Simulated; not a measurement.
# Bands, cutoff and cost in G0W0 for ZrO2 (P4_2/nmc), part 2 of 2

How do accuracy and time trade against each other in G0W0 on ZrO2 (P4_2/nmc)?

G0W0 on PBE, plane waves, PAW. Known limits of the many-body steps: not at the basis limit; no spin-orbit coupling.

So far. Step 4 (674 empty bands, screening to 270 eV): Against the run with 6×6×4 mesh, 398 empty bands, screening to 190 eV, hard PAW files, the gap moves by +0.09 eV.

**5. 1126 empty bands, screening to 380 eV**

Input file input.yaml:

```yaml
crystal:
  lattice:
    - [3.5961, 0.0, 0.0]
    - [0.0, 3.5961, 0.0]
    - [0.0, 0.0, 5.177]
  atoms:
    - { symbol: Zr, position: [0.0, 0.0, 0.0] }
    - { symbol: Zr, position: [0.5, 0.5, 0.5] }
    - { symbol: O, position: [0.0, 0.5, 0.203] }
    - { symbol: O, position: [0.0, 0.5, 0.703] }
    - { symbol: O, position: [0.5, 0.0, 0.297] }
    - { symbol: O, position: [0.5, 0.0, 0.797] }
kpoints:
  mp_grid: { grid: [6, 6, 4] }
hamiltonian:
  xc: pbe
  pseudopotentials: { kind: paw, source: dft }
scf:
  occupations: { method: fixed }
gw:
  n_empty_bands: 1126
  ecut_chi: 380
  qp_bands: [v2, c2]
  qp_kpoints: band_edges
  screening: { model: contour_deformation }
```

The run is started by

```sh
dft run input.yaml --threads 4 --pin off --max-ram 138240MiB --backend cuda --events-out ev --progress --plain --runs-dir out --devices 1 --max-vram 26GiB
```

Numbers of over 12 decimals in the logs are rounded to 6 here.

What it wrote:

```text
GPUs: using 1 of 1 available (devices: 1).
[...]
GPU FFT provider: cuFFT
GPU libraries: cuBLAS 13.8.2, cuFFT 12.4.0, cuSOLVER 12.3.4
Crystal: 6 atoms, lattice volume = 66.949 Å³
Basis set: ecut = 930 eV, 4265 PW (Γ)
Bands: 30, of which v1, the nominal top of the filled ones, is band 24 counted from 1 (23 counted from 0)
Symmetry: 16 space group operations
[...]
k-points: 30 of 144
[...]
1    26     15.9930   -11.3517    -5.4459   -17.3966  0.7904    16.5959    16.5920  root
[...]
29    23     11.1903   -26.1806     3.8890   -21.2588  0.7549    10.1448    10.1575  root
    29    24     11.1903   -26.1806     3.8890   -21.2588  0.7549    10.1448    10.1575  root
    29    25     16.4009   -11.4214    -6.1155   -18.2799  0.7818    17.1512    17.1439  root
    29    26     16.4009   -11.4214    -6.1155   -18.2799  0.7818    17.1512    17.1439  root
[key lines of the parts left out:]
SCF converged after 8 iterations
Free energy (F): -10649.101812 eV
Fermi energy:    11.213042 eV
```

It took 6.4 min on 1 × NVIDIA H100 80GB HBM3 (shared by 3 runs) with 4 threads of AMD EPYC 7R13 (Zen 3), shared host; peak memory 9.2 GiB; 13 min of CPU time.

This step gave:

| Quantity | Value |
| --- | --- |
| bands summed | 1150 |
| RPA ε∞ on this mesh (eigenvalues) | 4.922, 5.482, 5.482 |
| plane waves in the screening matrix | 1109 |
| G0W0 gap on the mesh | 5.752 eV |
| k of the valence top | 0.1667, 0.1667, 0 |
| k of the conduction bottom | 0, 0, 0 |
| starting gap on the mesh | 4.027 eV |
| least direct G0W0 gap on the computed points | 5.853 eV |

Against the run with 6×6×4 mesh, 674 empty bands, screening to 270 eV, hard PAW files, the gap moves by +0.07 eV.

**6. Changing the k mesh: 8×8×6 mesh, 175 empty bands, screening to 110 eV, hard PAW files**

Only the mesh changes. It samples the long-range screening, which converges on its own terms. Bands and cutoff differ from the step before, so it is read against an earlier run that matches them.

input.yaml: that of step 5 with these lines changed.

```diff
@@ -13,3 +13,3 @@
 kpoints:
-  mp_grid: { grid: [6, 6, 4] }
+  mp_grid: { grid: [8, 8, 6] }
 hamiltonian:
@@ -20,4 +20,4 @@
 gw:
-  n_empty_bands: 1126
-  ecut_chi: 380
+  n_empty_bands: 175
+  ecut_chi: 110.0
   qp_bands: [v2, c2]
```

What it wrote:

```text
GPUs: using 1 of 1 available (devices: 1).
[...]
GPU FFT provider: cuFFT
GPU libraries: cuBLAS 13.8.2, cuFFT 12.4.0, cuSOLVER 12.3.4
Crystal: 6 atoms, lattice volume = 66.949 Å³
Basis set: ecut = 930 eV, 4265 PW (Γ)
Bands: 30, of which v1, the nominal top of the filled ones, is band 24 counted from 1 (23 counted from 0)
Symmetry: 16 space group operations
[...]
k-points: 60 of 384
[...]
1    26     15.8722   -11.1837    -4.9788   -17.1471  0.7959    16.8674    16.8567  root
[...]
59    23     11.1902   -26.1716     4.5254   -21.2588  0.7630    10.8013    10.8029  root
    59    24     11.1902   -26.1716     4.5254   -21.2588  0.7630    10.8013    10.8029  root
    59    25     16.4009   -11.4248    -5.7089   -18.2799  0.7851    17.5652    17.5471  root
    59    26     16.4009   -11.4248    -5.7089   -18.2799  0.7851    17.5652    17.5471  root
[key lines of the parts left out:]
SCF converged after 8 iterations
Free energy (F): -10649.101903 eV
Fermi energy:    11.220765 eV
```

The job ended after 3.2 min (1 × NVIDIA H100 80GB HBM3 (shared by 3 runs) with 4 threads; peak memory 2.4 GiB; 6.1 min of CPU time).

This step gave:

```
bands summed                                 : 199
RPA ε∞ on this mesh (eigenvalues)            : 4.960, 5.552, 5.552
plane waves in the screening matrix          : 173
G0W0 gap on the mesh                         : 5.448 eV
k of the valence top                         : 0.125, 0.25, 0
k of the conduction bottom                   : 0, 0, 0
starting gap on the mesh                     : 4.019 eV
least direct G0W0 gap on the computed points : 5.569 eV
```

Against the run with 6×6×4 mesh, 175 empty bands, screening to 110 eV, hard PAW files, the gap moves by −0.009 eV. A band edge is found at another k point on this mesh.

**7. Side by side**

Times are wall times on 1 × NVIDIA H100 80GB HBM3 (shared by 3 runs) with 4 threads of AMD EPYC 7R13 (Zen 3), shared host, good to a factor of about two.

```tsv
mesh	files	frequency	bands summed	cutoff (eV)	start (eV)	G0W0 (eV)	time	host memory (GiB)
6×6×4	hard PAW	contour deformation	199	110	4.027	5.457	40 s	1.7
6×6×4	hard PAW	contour deformation	422	190	4.027	5.592	85 s	2.7
6×6×4	hard PAW	contour deformation	698	270	4.027	5.683	2.5 min	4.5
6×6×4	hard PAW	contour deformation	1150	380	4.027	5.752	6.4 min	9.2
8×8×6	hard PAW	contour deformation	199	110	4.019	5.448	3.2 min	2.4
```

The parts of the quasiparticle energy at the two band edges (eV; QP = start + Σx + Σc − Vxc):

```tsv
run	edge	start	Σx	Σc	Vxc	Z	QP
199 bands	valence top	11.19	-26.18	4.53	-21.26	0.76	10.80
199 bands	conduction bottom	15.24	-10.59	-5.33	-16.94	0.80	16.26
422 bands	valence top	11.21	-26.44	4.37	-21.34	0.76	10.48
422 bands	conduction bottom	15.24	-10.59	-5.52	-16.94	0.80	16.07
698 bands	valence top	11.21	-26.44	4.18	-21.34	0.75	10.30
698 bands	conduction bottom	15.24	-10.59	-5.61	-16.94	0.80	15.98
1150 bands	valence top	11.21	-26.44	4.05	-21.34	0.75	10.16
1150 bands	conduction bottom	15.24	-10.59	-5.68	-16.94	0.80	15.91
```

 Where G0W0 reorders the edges (199 bands), the two states listed lie further apart at the start than the starting gap.

**8. Outcome**

```yaml
199_bands_110_ev: 5.457 eV
422_bands_190_ev: 5.592 eV
698_bands_270_ev: 5.683 eV
1150_bands_380_ev: 5.752 eV
estimated_limit_in_bands_and_cutoff: 5.86 eV
mesh_and_start: 6×6×4, PBE
```

A line in one over the bands through the two highest rungs gives 5.86 eV, +0.11 eV from the top rung; the pair below gives 5.82 eV, so the estimate is still climbing. The rungs stand 0.40 eV (199 bands), 0.26 eV (422 bands), 0.17 eV (698 bands) and 0.11 eV (1150 bands) from it. From 199 to 1150 bands the gap moves by +0.29 eV while the time grows 9.6-fold. On the 8×8×6 mesh in place of 6×6×4 the gap differs by −0.01 eV, of which −0.01 eV is already in the start. Gaps are over the mesh's points; an edge off the mesh would be missed. The many-body steps are scalar-relativistic: spin-orbit coupling is not in them.

[Paths, hosts, dates, memory and timing lines, banners, echoed tables and standing remarks are left out of the program output.]

[Logs are printed without paths, hosts, clocks, repeated set-up lines and the standing remarks that a program may print on its own settings, such as how far it seeks lower states.]

[Runs of the session that timed out or met a known fault of the program may be left out.]

[Cells called generated may have been cut or substituted from an entry of the Crystallography Open Database or the Materials Project.]

[Hosts, paths, dates, database ids (printed as entryN), source tags and the programs' standing remarks are cut or masked in the printed files.]
